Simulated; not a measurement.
## KF (Carobbiite, Fm-3m): heat capacity C_V against temperature, fitted and tested on a withheld row

System: KF (Carobbiite, Fm-3m), 1 K and 1 F in the cell. Cell as run: a = 3.650, b = 3.650, c = 3.650 Å, angles 60.0, 60.0, 60.0°, 2 atoms. From the study “KF (Carobbiite, Fm-3m): phonons and vibrational spectra”.

Method: DFT LDA, scalar-relativistic, plane waves, PAW; PAW set soft_1. Settings shared by all rows: cutoff 420 eV, 8×8×8 k-mesh, 4×4×4 q-mesh, fixed occupations, PAW set soft 1. Without the field, the optical modes at Γ form one degenerate level at 211 cm⁻¹. With the macroscopic field of the longitudinal modes the top of the zone-centre spectrum lies at 339 cm⁻¹, against 211 cm⁻¹ without it. These are harmonic frequencies at zero temperature: anharmonic shifts, linewidths and thermal expansion are left out.

Harmonic thermodynamic functions per atom, from the density of states. Interpolated from a 4×4×4 q mesh.

Results; the value marked ? is withheld:

```
temperature (K)  heat capacity C_V (J/mol-atom/K)
              0                              0.00
             50                              5.68
            100                             14.92
            200                             21.58
            300                                 ?
            400                             24.02
            500                             24.35
            600                             24.53
            700                             24.64
            800                             24.71
            900                             24.76
           1000                             24.79
```

**Question.** Fit the rows given and predict the heat capacity C_V at temperature = 300 K.

**Law.** At high temperature the harmonic heat capacity approaches 3R as C_V = 3R (1 − Θ²/20T² + b/T⁴), a parabola in 1/T², with Θ the second-moment Debye temperature. Only rows above 0.85 × 3R are used. In symbols, C_V = c0 + c1 w + c2 w², w = 10⁴/T², with heat capacity C_V in J/mol-atom/K.

**Fit.** Least squares on 8 rows gives c0 = 24.9457, c1 = -15.2131 and c2 = 7.0004.

```
temperature (K)         w  computed     fit  computed − fit
            200      0.25     21.58  21.580           0.000
            400    0.0625     24.02  24.022          -0.002
            500      0.04     24.35  24.348           0.002
            600  0.027778     24.53  24.529           0.001
            700  0.020408     24.64  24.638           0.002
            800  0.015625     24.71  24.710           0.000
            900  0.012346     24.76  24.759           0.001
           1000      0.01     24.79  24.794          -0.004
```

The intercept, 24.95, stands against 3R = 24.94 J/(mol K). From the linear term, Θ = √(−20 × 10⁴ c1 / c0) = 349 K.

**Prediction.** At temperature = 300 K, w = 0.11111, so the law predicts 23.342 J/mol-atom/K. The computed value is 23.35 J/mol-atom/K, 0.008 above the prediction (under 0.1 % of it). The row lies between fitted rows, so this is an interpolation. The miss is 4.1 times the rms residual of the fit, 0.002.

Run time: 34 s on 4 threads of Arm Neoverse V2, shared host (DFPT phonons, LDA, KF, 2 atoms, k-mesh 8×8×8, cutoff 420 eV, q-mesh 4×4×4).

[Logs are printed without paths, hosts, clocks, repeated set-up lines and the standing remarks that a program may print on its own settings, such as how far it seeks lower states.]

[Hosts, paths, dates, database ids (printed as entryN), source tags and the programs' standing remarks are cut or masked in the printed files.]
